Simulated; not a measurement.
# AlH3 (R-3c): V_Al, q = 0

One charge state (0) of a vacancy in AlH3 (R-3c), run in a cell of 64 host atoms with 1 Al taken out.

Calculated with an electronic-structure code; plane-wave PAW DFT, PBEsol; relaxation and single points of a defect supercell.

### Step 1. The structure

The cell holds 63 atoms: 15 Al and 48 H. Its edges and angles: a = 9.317 Å, b = 9.317 Å, c = 9.317 Å, α = 55.6°, β = 55.6°, γ = 55.6°. It derives from AlH3 (space group R-3c). Nearest the centre at fractional (0.500, 0.500, 0.500): H23 at 1.72 Å, H28 at 1.72 Å, H38 at 1.72 Å, H13 at 1.72 Å, H56 at 1.72 Å, H43 at 1.72 Å, H39 at 3.09 Å, H21 at 3.09 Å.

Structure file:

```xyz
63
Lattice="4.3455 2.5088 7.8505 -4.3455 2.5088 7.8505 0.0000 -5.0177 7.8505" Properties=species:S:1:pos:R:3 pbc="T T T"
Al    0.0000    0.0000    5.8878
Al    0.0000    0.0000    0.0000
H    -0.7552    1.2008    4.9065
H     1.4175    0.0536    4.9065
H     0.6623    1.2544    6.8691
H    -1.4175   -0.0536    6.8691
H     0.7552   -1.2008    6.8691
H    -0.6623   -1.2544    4.9065
Al    0.0000   -2.5088    9.8131
Al    0.0000   -2.5088    3.9252
H    -0.7552   -1.3081    8.8318
H     1.4175   -2.4552    8.8318
H     0.6623   -1.2544   10.7944
H    -1.4175   -2.5625   10.7944
H     0.7552   -3.7096   10.7944
H    -0.6623   -3.7633    8.8318
Al   -2.1727    1.2544    9.8131
Al   -2.1727    1.2544    3.9252
H    -2.9279    2.4552    8.8318
H    -0.7552    1.3081    8.8318
H    -1.5104    2.5088   10.7944
H    -3.5902    1.2008   10.7944
H    -1.4175    0.0536   10.7944
H    -2.8350    0.0000    8.8318
Al   -2.1727   -1.2544   13.7383
Al   -2.1727   -1.2544    7.8505
H    -2.9279   -0.0536   12.7570
H    -0.7552   -1.2008   12.7570
H    -1.5104    0.0000   14.7196
H    -3.5902   -1.3081   14.7196
H    -1.4175   -2.4552   14.7196
H    -2.8350   -2.5088   12.7570
Al    2.1727    1.2544    9.8131
Al    2.1727    1.2544    3.9252
H     1.4175    2.4552    8.8318
H     3.5902    1.3081    8.8318
H     2.8350    2.5088   10.7944
H     0.7552    1.2008   10.7944
H     2.9279    0.0536   10.7944
H     1.5104    0.0000    8.8318
Al    2.1727   -1.2544   13.7383
Al    2.1727   -1.2544    7.8505
H     1.4175   -0.0536   12.7570
H     3.5902   -1.2008   12.7570
H     2.8350    0.0000   14.7196
H     0.7552   -1.3081   14.7196
H     2.9279   -2.4552   14.7196
H     1.5104   -2.5088   12.7570
Al    0.0000    2.5088   13.7383
Al    0.0000    2.5088    7.8505
H    -0.7552    3.7096   12.7570
H     1.4175    2.5625   12.7570
H     0.6623    3.7633   14.7196
H    -1.4175    2.4552   14.7196
H     0.7552    1.3081   14.7196
H    -0.6623    1.2544   12.7570
Al    0.0000    0.0000   17.6635
H    -0.7552    1.2008   16.6822
H     1.4175    0.0536   16.6822
H     0.6623    1.2544   18.6448
H    -1.4175   -0.0536   18.6448
H     0.7552   -1.2008   18.6448
H    -0.6623   -1.2544   16.6822
```

Known beforehand: the electronic dielectric constant, (4.97, 4.97, 5.17), and the static one, (11.61, 11.61, 14.44), computed on the host (DFPT, PBEsol).

The cell's shortest repeat is 8.7 Å.

The run is spin-polarised, with the moment locked to 3 μB.

### Step 2. Relaxation, PBEsol

Random displacements of about 0.05 Å break the site symmetry at the start, so that the relaxation can reach a distorted minimum if there is one. Forces are taken at the zone centre alone. The moment is locked at 3 μB to get this spin state; other moments, where tried, are runs of their own.

A first try with fixed occupations did not converge (100 cycles in all, 47 s). This run has a Fermi–Dirac width of 0.01 eV.

The input, q0_M3.relax_smeared/input.yaml:

```yaml
crystal:
  lattice:
    - [2.17272665, 1.25442433, 3.92522727]
    - [-2.17272665, 1.25442433, 3.92522727]
    - [0.0, -2.50884862, 3.92522728]
  atoms:
    - { symbol: Al, position: [0.5, 0.5, 0.5] }
    - { symbol: Al, position: [0.0, 0.0, 0.0] }
    - { symbol: H, position: [0.40241194, 0.75, 0.09758806] }
    - { symbol: H, position: [0.75, 0.09758806, 0.40241194] }
    - { symbol: H, position: [0.90241194, 0.59758806, 0.25] }
    - { symbol: H, position: [0.25, 0.90241194, 0.59758806] }
    - { symbol: H, position: [0.59758806, 0.25, 0.90241194] }
    - { symbol: H, position: [0.09758806, 0.40241194, 0.75] }
  supercell: [2, 2, 2]
  defects: [{ vacancy: 57 }]
basis:
  ecutwfc: 420
  xc_grid: 2
hamiltonian:
  xc: pbesol
kpoints:
  mp_grid: { grid: [1, 1, 1] }
magnetization:
  spin_polarized: true
  initial_magnetization: 3
  spin_locking: { lock_magnetization: hard }
scf:
  occupations: { method: fermi_dirac, width: 0.01 }
  max_iter: 100
output:
  forces: true
  charged_corrections:
    epsilon: [4.97, 4.97, 5.17]
    static_epsilon: [11.61, 11.61, 14.44]
relax:
  f_tol: 0.01
  max_steps: 80
  random_displacement: { amplitude: 0.05, seed: 2644 }
checkpoint:
  write: "../q0_M3.relax_smeared.run"
  compress: false
  write_wavefunctions: true
  write_every: 100000
```

Command:

```
> dft run input.yaml --threads 2 --pin off --max-ram 3768MiB --backend cpu --events-out ev --progress --plain --runs-dir out
```

Numbers of over 12 decimals in the logs are rounded to 6 here.

Log:

```text
[... repeated set-up lines and file paths are left out, and long positions are rounded to six places ...]
Engine: dft, aarch64-unknown-linux-gnu
Pseudopotentials: kind: paw
Pseudopotential: Al, paw, valence charge 3, recommended cutoff 420 eV (normal), Al.paw
Pseudopotential: H, paw, valence charge 1, recommended cutoff 420 eV (normal), H.paw
Functional definition: PBEsol
  exchange = pbesol_x
  correlation = pbesol_c
Crystal: 63 atoms, lattice volume = 513.518 Å³
Basis set: ecut = 420 eV, 10017 PW (Γ), exchange–correlation on 128×128×128 points (8 copies of the dense FFT grid, shifted against one another)
Bands: 111, of which v1, the nominal top of the filled ones, is band 47 counted from 1 (46 counted from 0)
Symmetry: 1 space group operations
k-points: 1
Non-local potential: Al, projectors of the file, l = 0: 2, l = 1: 2, l = 2: 1
Non-local potential: H, projectors of the file, l = 0: 2, l = 1: 1
PAW form: soft (Blöchl's): semilocal exchange-correlation on the pseudo side does not see the compensation charge
PAW frozen core: Al, regenerated for the run's functional, and the local potential with it (the file was generated under x = pbe(κ = 0.804, μ = 0.219515), c = pbe(β = 0.066725))
PAW one-centre angular grid: Al, 110 points (default); XC on 64 Gauss nodes
PAW one-centre angular grid: H, 110 points (default); XC on 64 Gauss nodes
Initial density: superposition of atomic densities (chi_scale 0.1, normalization cell, long waves kept (reshape's long-wave potential 0.05 eV rms))
Starting moments: Σ|m| = 3 μB on 63 of 63 sites
Initial wavefunctions: pseudopotential atomic-orbital guess
Functional: x = pbesol(κ = 0.804, μ = 0.123457), c = pbesol(β = 0.046)
SCF iter   1: F=—  HF=-8617.727391 eV  |F-HF|=—  |Δ(HF+E_count)|=         —  Δρ=4.23e-2 (↑4.17e-2 ↓4.23e-2)  dr2=2.64e1  dr2_m=3.92e-1  M=3.000 μB ∫|m|=3.022 μB  β_m=0.30  ethr=3.10e-3  ⟨swp⟩=6.0  Hψ=1070  notcnv=0  defer=82
preconditioner: auto → Resta (q_TF=auto, 2.052 Å⁻¹)  ε∞=2.9  [insulator: Δε(μ)=0.044 eV  Ē_g=11.502 eV  σ=0.010 eV  W_gap=0.80  n_scr=70 (ndim 8)  ℏωp=15.8 eV  f_vac=0.000  D(μ)=17.82/eV (n_scr^D=144)  ε∞_Penn≈2.9]
spin=Collinear: Resta preconditioning applied to the charge; magnetization (m = ρ↑ − ρ↓) channel mixes plain (no charge-response kernel on spin).
SCF iter   2: F=—  HF=-8613.499083 eV  |F-HF|=—  |Δ(HF+E_count)|=    4.23e0  Δρ=2.92e-2 (↑2.88e-2 ↓2.92e-2)  dr2=1.29e1  dr2_m=2.26e-1  M=3.000 μB ∫|m|=3.023 μB  β_m=0.62  ethr=3.10e-3  ⟨swp⟩=3.0  Hψ=345  notcnv=0  defer=104
SCF iter   3: F=—  HF=-8610.151375 eV  |F-HF|=—  |Δ(HF+E_count)|=    3.35e0  Δρ=1.74e-2 (↑4.65e-3 ↓1.74e-2)  dr2=4.01e0  dr2_m=2.64e-1  M=3.000 μB ∫|m|=3.093 μB  β_m=0.50  ethr=3.10e-3  ⟨swp⟩=2.0  Hψ=220  notcnv=0  defer=104
SCF iter   4: F=—  HF=-8609.643481 eV  |F-HF|=—  |Δ(HF+E_count)|=   5.08e-1  Δρ=1.07e-2 (↑2.32e-3 ↓1.07e-2)  dr2=1.36e0  dr2_m=1.16e-1  M=3.000 μB ∫|m|=3.085 μB  β_m=0.45  ethr=3.10e-3  ⟨swp⟩=1.0  Hψ=256  notcnv=0  defer=112
SCF iter   5: F=—  HF=-8609.562562 eV  |F-HF|=—  |Δ(HF+E_count)|=   8.09e-2  Δρ=8.56e-3 (↑2.06e-3 ↓8.56e-3)  dr2=8.42e-1  dr2_m=7.58e-2  M=3.000 μB ∫|m|=3.085 μB  β_m=0.73  ethr=1.46e-3  ⟨swp⟩=1.0  Hψ=110  notcnv=0  defer=112
SCF iter   6: F=—  HF=-8609.536814 eV  |F-HF|=—  |Δ(HF+E_count)|=   2.57e-2  Δρ=9.54e-3 (↑9.45e-4 ↓9.54e-3)  dr2=1.09e0  dr2_m=9.58e-2  M=3.000 μB ∫|m|=3.100 μB  β_m=0.55  ethr=9.05e-4  ⟨swp⟩=2.5  Hψ=192  notcnv=0  defer=112
SCF iter   7: F=—  HF=-8609.497956 eV  |F-HF|=—  |Δ(HF+E_count)|=   3.89e-2  Δρ=7.65e-3 (↑5.12e-4 ↓7.65e-3)  dr2=6.67e-1  dr2_m=6.36e-2  M=3.000 μB ∫|m|=3.096 μB  β_m=0.59  ethr=9.05e-4  ⟨swp⟩=1.0  Hψ=183  notcnv=0  defer=112
SCF iter   8: F=—  HF=-8609.471480 eV  |F-HF|=—  |Δ(HF+E_count)|=   2.65e-2  Δρ=2.15e-3 (↑2.11e-4 ↓2.15e-3)  dr2=5.21e-2  dr2_m=5.72e-3  M=3.000 μB ∫|m|=3.085 μB  β_m=0.48  ethr=7.17e-4  ⟨swp⟩=1.0  Hψ=110  notcnv=0  defer=112
SCF iter   9: F=—  HF=-8609.471480 eV  |F-HF|=—  |Δ(HF+E_count)|=   5.15e-7  Δρ=1.97e-3 (↑1.23e-4 ↓1.97e-3)  dr2=4.35e-2  dr2_m=4.68e-3  M=3.000 μB ∫|m|=3.086 μB  β_m=0.55  ethr=5.60e-5  ⟨swp⟩=1.0  Hψ=183  notcnv=0  defer=112
SCF iter  10: F=—  HF=-8609.470035 eV  |F-HF|=—  |Δ(HF+E_count)|=   1.44e-3  Δρ=4.29e-4 (↑6.81e-5 ↓4.29e-4)  dr2=2.04e-3  dr2_m=1.94e-4  M=3.000 μB ∫|m|=3.084 μB  β_m=0.64  ethr=4.68e-5  ⟨swp⟩=1.5  Hψ=116  notcnv=0  defer=112
SCF iter  11: F=—  HF=-8609.470216 eV  |F-HF|=—  |Δ(HF+E_count)|=   1.81e-4  Δρ=1.38e-4 (↑3.24e-5 ↓1.38e-4)  dr2=2.21e-4  dr2_m=2.60e-5  M=3.000 μB ∫|m|=3.085 μB  β_m=0.63  ethr=2.19e-6  ⟨swp⟩=1.0  Hψ=183  notcnv=0  defer=112
SCF iter  12: F=—  HF=-8609.470230 eV  |F-HF|=—  |Δ(HF+E_count)|=   1.39e-5  Δρ=1.60e-4 (↑1.36e-5 ↓1.60e-4)  dr2=2.86e-4  dr2_m=3.24e-5  M=3.000 μB ∫|m|=3.085 μB  β_m=0.58  ethr=2.38e-7  ⟨swp⟩=1.5  Hψ=111  notcnv=0  defer=112
SCF iter  13: F=—  HF=-8609.470222 eV  |F-HF|=—  |Δ(HF+E_count)|=   7.65e-6  Δρ=1.33e-5 (↑7.42e-6 ↓1.33e-5)  dr2=2.23e-6  dr2_m=2.45e-7  M=3.000 μB ∫|m|=3.085 μB  β_m=0.57  ethr=2.69e-9  ⟨swp⟩=3.0  Hψ=505  notcnv=0
SCF iter  14: F=—  HF=-8609.470223 eV  |F-HF|=—  |Δ(HF+E_count)|=   4.73e-7  Δρ=1.03e-5 (↑3.24e-6 ↓1.03e-5)  dr2=1.12e-6  dr2_m=1.51e-7  M=3.000 μB ∫|m|=3.085 μB  β_m=0.63  ethr=2.40e-9  ⟨swp⟩=3.0  Hψ=395  notcnv=0
SCF iter  15: F=—  HF=-8609.470223 eV  |F-HF|=—  |Δ(HF+E_count)|=   8.77e-8  Δρ=6.47e-6 (↑1.11e-6 ↓6.47e-6)  dr2=4.54e-7  dr2_m=5.55e-8  M=3.000 μB ∫|m|=3.085 μB  β_m=0.62  ethr=1.20e-9  ⟨swp⟩=3.0  Hψ=333  notcnv=0
SCF iter  16: F=-8609.470223 eV  HF=-8609.470223 eV  |F-HF|=1.20e-8  |Δ(HF+E_count)|=   2.97e-9  Δρ=1.60e-6 (↑4.21e-7 ↓1.60e-6)  dr2=2.56e-8  dr2_m=3.96e-9  M=3.000 μB ∫|m|=3.085 μB  ethr=4.88e-10  ⟨swp⟩=2.0  Hψ=308  notcnv=0
SCF 1 converged in 16 iterations: F = -8609.470223 eV  dr2 = 2.56e-8
  greatest PAW one-centre occupation: 0.393 electrons in one spin orbital (limit 2), on the Al atom at site 24 (counted from 0), in its partial waves of l = 0
relax step   1: F+E_penalty+E_count = -8609.47022303 eV  Δ(F+E_penalty+E_count) = +0.000e0 eV  max|allowed force component| = 9.450e-1 eV/Å  Δτ_max = 0.0000 Å  (16 SCF iters, dr2 threshold 2.50e-6 eV, accepted)
[... the SCF cycles and remarks between the steps are left out from here to the last step ...]
relax step   2: F+E_penalty+E_count = -8610.23095206 eV  Δ(F+E_penalty+E_count) = -7.607e-1 eV  max|allowed force component| = 4.974e-1 eV/Å  Δτ_max = 0.1949 Å  (8 SCF iters, dr2 threshold 5.58e-5 eV, accepted)
[...]
relax step  35: F+E_penalty+E_count = -8613.21623907 eV  Δ(F+E_penalty+E_count) = -1.408e-3 eV  max|allowed force component| = 3.052e-2 eV/Å  Δτ_max = 0.0358 Å  (6 SCF iters, accepted)
relax step  36: F+E_penalty+E_count = -8613.21937287 eV  Δ(F+E_penalty+E_count) = -3.134e-3 eV  max|allowed force component| = 1.087e-1 eV/Å  Δτ_max = 0.1000 Å  (6 SCF iters, dr2 threshold 2.39e-7 eV, accepted)
relax step  37: F+E_penalty+E_count = -8613.18076783 eV  Δ(F+E_penalty+E_count) = +3.861e-2 eV  max|allowed force component| = 2.995e-1 eV/Å  Δτ_max = 0.1500 Å  (6 SCF iters, dr2 threshold 3.03e-6 eV, rejected (line search))
relax step  38: F+E_penalty+E_count = -8613.22138818 eV  Δ(F+E_penalty+E_count) = -2.015e-3 eV  max|allowed force component| = 2.277e-1 eV/Å  Δτ_max = 0.0738 Å  (7 SCF iters, accepted)
relax step  39: F+E_penalty+E_count = -8613.22436454 eV  Δ(F+E_penalty+E_count) = -2.976e-3 eV  max|allowed force component| = 3.283e-2 eV/Å  Δτ_max = 0.0750 Å  (4 SCF iters, dr2 threshold 5.18e-5 eV, accepted)
relax step  40: F+E_penalty+E_count = -8613.22436472 eV  Δ(F+E_penalty+E_count) = -1.824e-7 eV  max|allowed force component| = 3.289e-2 eV/Å  Δτ_max = 0.0000 Å  (3 SCF iters, accepted)
relax step  41: F+E_penalty+E_count = -8613.21249289 eV  Δ(F+E_penalty+E_count) = +1.187e-2 eV  max|allowed force component| = 1.232e-1 eV/Å  Δτ_max = 0.1125 Å  (7 SCF iters, rejected (line search))
relax step  42: F+E_penalty+E_count = -8613.22647348 eV  Δ(F+E_penalty+E_count) = -2.109e-3 eV  max|allowed force component| = 1.100e-1 eV/Å  Δτ_max = 0.0559 Å  (6 SCF iters, accepted)
relax step  43: F+E_penalty+E_count = -8613.22739962 eV  Δ(F+E_penalty+E_count) = -9.261e-4 eV  max|allowed force component| = 1.901e-2 eV/Å  Δτ_max = 0.0563 Å  (4 SCF iters, dr2 threshold 1.21e-5 eV, accepted)
relax step  44: F+E_penalty+E_count = -8613.22739970 eV  Δ(F+E_penalty+E_count) = -8.841e-8 eV  max|allowed force component| = 1.905e-2 eV/Å  Δτ_max = 0.0000 Å  (3 SCF iters, accepted)
relax step  45: F+E_penalty+E_count = -8613.21308502 eV  Δ(F+E_penalty+E_count) = +1.431e-2 eV  max|allowed force component| = 2.009e-1 eV/Å  Δτ_max = 0.0579 Å  (6 SCF iters, rejected (line search))
relax step  46: F+E_penalty+E_count = -8613.22725229 eV  Δ(F+E_penalty+E_count) = +1.474e-4 eV  max|allowed force component| = 1.546e-2 eV/Å  Δτ_max = 0.0289 Å  (6 SCF iters, rejected (line search))
relax step  47: F+E_penalty+E_count = -8613.22769159 eV  Δ(F+E_penalty+E_count) = -2.919e-4 eV  max|allowed force component| = 7.629e-3 eV/Å  Δτ_max = 0.0142 Å  (5 SCF iters, accepted)
relax step  48: F+E_penalty+E_count = -8613.22773342 eV  Δ(F+E_penalty+E_count) = -4.184e-5 eV  max|allowed force component| = 1.003e-2 eV/Å  Δτ_max = 0.0144 Å  (5 SCF iters, accepted)
relax step  49: F+E_penalty+E_count = -8613.22775033 eV  Δ(F+E_penalty+E_count) = -1.691e-5 eV  max|allowed force component| = 1.089e-2 eV/Å  Δτ_max = 0.0062 Å  (4 SCF iters, accepted)
relax step  50: F+E_penalty+E_count = -8613.22775966 eV  Δ(F+E_penalty+E_count) = -9.329e-6 eV  max|allowed force component| = 3.805e-3 eV/Å  Δτ_max = 0.0030 Å  (4 SCF iters, dr2 threshold 1.19e-7 eV, accepted)
iter 1 solved again at ethr=1.56e-12 eV; its pass at ethr=3.10e-3 eV (dr2=1.45e-9 eV) is discarded
SCF iter   1: F=—  HF=-8613.227760 eV  |F-HF|=—  |Δ(HF+E_count)|=         —  Δρ=2.84e-7 (↑2.84e-7 ↓2.46e-7)  dr2=1.45e-9  dr2_m=5.79e-11  M=3.000 μB ∫|m|=3.092 μB  β_m=0.30  ethr=1.56e-12  ⟨swp⟩=1.0  Hψ=620  notcnv=0  defer=111
SCF iter   2: F=-8613.227760 eV  HF=-8613.227760 eV  |F-HF|=5.04e-10  |Δ(HF+E_count)|=  3.91e-10  Δρ=2.15e-7 (↑2.15e-7 ↓1.89e-7)  dr2=8.47e-10  dr2_m=3.29e-11  M=3.000 μB ∫|m|=3.092 μB  ethr=1.55e-12  ⟨swp⟩=2.0  Hψ=242  notcnv=0
SCF 51 converged in 2 iterations: F = -8613.227760 eV  dr2 = 8.47e-10
relax step  51: F+E_penalty+E_count = -8613.22775966 eV  Δ(F+E_penalty+E_count) = -9.459e-11 eV  max|allowed force component| = 3.806e-3 eV/Å  Δτ_max = 0.0000 Å  (2 SCF iters, accepted)
NSCF: frozen V_eff on 1 k-points
the band table was solved once a step of the walk had ended and its energy, with any forces and stress, was formed, with the checks that follow a solve (1368 applications of the Hamiltonian). They found nothing against the state; [...]
SCF converged after 2 iterations
Magnetization: 3.0000 μB (48.0000 up, 45.0000 down)
Absolute magnetization: 3.0920 μB (∫|ρ↑−ρ↓|, with the PAW one-centre terms)
Spin contamination: 0.0056 ħ² per cell (⟨S²⟩ above its minimum at these occupations)
Per-site moments (μB) at R_I (Å): [(0.013950, 0.714217), (0.013078, 0.700942), (0.00263862, 0.714299), [... 60 left out ...]
Free energy (F): -8613.227760 eV
Harris-Foulkes:  -8613.227760 eV  (|F-HF|=5.04e-10)
Internal energy: -8613.227760 eV  (E = F + TS)
E sigma→0 (E₀):  -8613.227760 eV
Fermi energy:    3.691941 (↑ 4.152592, ↓ 2.414045) eV
--- Per-component energies (eV) ---
  E_band       = -185.114307
  E_kinetic    = 1016.211833
  E_local      = -722.600090  (includes V_loc(G=0)·N_el)
  E_nonlocal   = 218.724175
  E_hartree    = 189.876652
  E_xc         = -1017.232175
  E_vxc        = -993.393158  (∫ρ·V_xc dr)
  E_paw        = -6844.041726  (= ΣΔE_a)
  E_vpaw       = -83.750697  (= ΣTr[D̂ρ^β])
  E_aug_tail   = -0.059636  (compensation charges beyond the density's cutoff)
  E_ewald      = -1454.393879
  E_core_change = 0.287085  (= ΣΔE_core)
  E_smearing   = -0.000000  (= −TS)
  E_closure    = 0.000000  (closes the sum)
  Σ components = -8613.227760   (vs F -8613.227760, Δ=0.00e0)
--- Forces (eV/Å), atoms counted from 1 ---
  atom   1  Al    -0.00035965     0.00002103     0.00011237
  atom   2  Al     0.00067462    -0.00051230     0.00055685
  [... 10 atoms left out ...]
  atom  13  H     -0.00020670    -0.00018278    -0.00013124
  atom  14  H      0.00026245     0.00035700     0.00002093
  [... 6 atoms left out ...]
  atom  21  H      0.00010847     0.00038810    -0.00014064
  [... 1 atom left out ...]
  atom  23  H     -0.00030613    -0.00059488    -0.00019832
  [... 3 atoms left out ...]
  atom  27  H     -0.00013255    -0.00004712    -0.00014084
  atom  28  H     -0.00039785    -0.00054356    -0.00003159
  [... 9 atoms left out ...]
  atom  38  H      0.00237548     0.00129091     0.00380584
  atom  39  H      0.00018741     0.00013611    -0.00037727
  [... 3 atoms left out ...]
  atom  43  H      0.00071119     0.00024782    -0.00033838
  [... 12 atoms left out ...]
  atom  56  H     -0.00226426    -0.00167180    -0.00372314
  [... 7 atoms left out ...]
  max |Σ_I F_I| component: 1.08e-5 eV/Å
--- Band table (eV) ---
  k-point 0 ↑: bands = ["-7.8476", "-6.0622", "-5.6587", "-5.6016", [... 103 left out ...] "12.6963", "12.7515", "13.0300", "13.1228"]
  k-point 0 ↓: bands = ["-7.7293", "-5.9698", "-5.5367", "-5.4260", [... 103 left out ...] "12.8542", "12.8860", "13.2436", "13.3164"]
--- Relaxed structure (51 steps of the walk, 44 accepted, 0 SCFs on fresh bases) ---
  F+E_penalty+E_count = -8613.22775966 eV   max|allowed force component| = 3.806e-3 eV/Å
  atoms:
    - { symbol: Al, position: [0.248495, 0.252879, 0.254876] }
    - { symbol: Al, position: [0.020627, -0.001005, -0.014282] }
    [... 10 atoms left out ...]
    - { symbol: H, position: [0.349676, 0.461735, 0.553479] }
    - { symbol: H, position: [0.114638, 0.458119, 0.802710] }
    [... 6 atoms left out ...]
    - { symbol: H, position: [0.449764, 0.797883, 0.131708] }
    [... 1 atom left out ...]
    - { symbol: H, position: [0.314088, 0.575891, 0.471782] }
    [... 3 atoms left out ...]
    - { symbol: H, position: [0.209938, 0.865940, 0.545011] }
    - { symbol: H, position: [0.448826, 0.531249, 0.666793] }
    [... 9 atoms left out ...]
    - { symbol: H, position: [0.585075, 0.470854, 0.294180] }
    - { symbol: H, position: [0.798628, 0.126937, 0.450801] }
    [... 3 atoms left out ...]
    - { symbol: H, position: [0.563330, 0.447950, 0.633745] }
    [... 12 atoms left out ...]
    - { symbol: H, position: [0.674451, 0.468587, 0.286543] }
    [... 7 atoms left out ...]
```

Run time: 4.3 min. Hardware: 2 threads of Arm Neoverse V1, shared host; peak memory 0.7 GiB; 8.4 min of CPU time.

The steps of the relaxation (22 of 51):

| step | energy less that of the first step (eV) | largest force component (eV/Å) |
| --- | --- | --- |
| 1 | 0.0000 | 0.9450 |
| 3 | -1.0958 | 0.3350 |
| 6 | -1.6319 | 0.3838 |
| 8 | -1.8764 | 0.8847 |
| 11 | -2.3154 | 1.2189 |
| 13 | -2.5241 | 0.4056 |
| 15 | -2.7438 | 0.7946 |
| 18 | -3.2930 | 0.6032 |
| 20 | -3.4207 | 0.4886 |
| 22 | -3.5138 | 0.1570 |
| 25 | -3.6095 | 0.2158 |
| 27 | -3.6949 | 0.2880 |
| 30 | -3.6803 | 0.2539 |
| 32 | -3.7433 | 0.0351 |
| 34 | -3.7436 | 0.3307 |
| 37 | -3.7105 | 0.2995 |
| 39 | -3.7541 | 0.0328 |
| 41 | -3.7423 | 0.1232 |
| 44 | -3.7572 | 0.0190 |
| 46 | -3.7570 | 0.0155 |
| 49 | -3.7575 | 0.0109 |
| 51 | -3.7575 | 0.0038 |

Relaxation steps 11, 30, 34, 37, 41, 45, 46 were tried and not accepted.

The atoms that moved most (Å, from the sites as typed, ahead of the random displacement, the mean shift of all atoms taken out):

| atom | dx | dy | dz | length |
| --- | --- | --- | --- | --- |
| H56 | 1.552 | 0.173 | -1.538 | 2.192 |
| H13 | -1.154 | 0.510 | -0.083 | 1.265 |
| H43 | -0.921 | -0.592 | 0.154 | 1.105 |
| H28 | 0.392 | 0.311 | 0.168 | 0.528 |
| H23 | 0.275 | -0.191 | -0.108 | 0.352 |
| H38 | -0.264 | -0.030 | -0.199 | 0.332 |
| Al49 | 0.097 | 0.224 | 0.220 | 0.328 |
| H53 | 0.227 | 0.132 | 0.095 | 0.279 |

The largest force component ends at 0.0038 eV/Å, within the tolerance of 0.01 eV/Å. The energy fell by 3.76 eV, counted from the randomly displaced start.

Neighbours of the ideal centre at the end:

| atom | distance (Å) |
| --- | --- |
| H13 | 1.383 |
| H43 | 1.400 |
| H28 | 1.498 |
| H23 | 1.578 |
| H38 | 1.734 |
| H56 | 1.775 |
| H27 | 3.005 |
| H52 | 3.020 |
| H21 | 3.047 |
| H39 | 3.077 |

Among the atoms that came to bonding distance: H23–H13 0.89 Å (from 2.46); H28–H43 0.89 Å (from 2.46); H56–H38 0.78 Å (from 2.42).

(Continued in part 2 of 2.)

[Logs are printed without paths, hosts, clocks, repeated set-up lines and the standing remarks that a program may print on its own settings, such as how far it seeks lower states.]

[Hosts, paths, dates, database ids (printed as entryN), source tags and the programs' standing remarks are cut or masked in the printed files.]

[A defect's name tells the site on which it was built; relaxed atoms can leave that site.]

[For some hosts the program warned that the k-mesh of the response run may be too coarse for force constants and the static dielectric constant; such warnings are not shown here.]
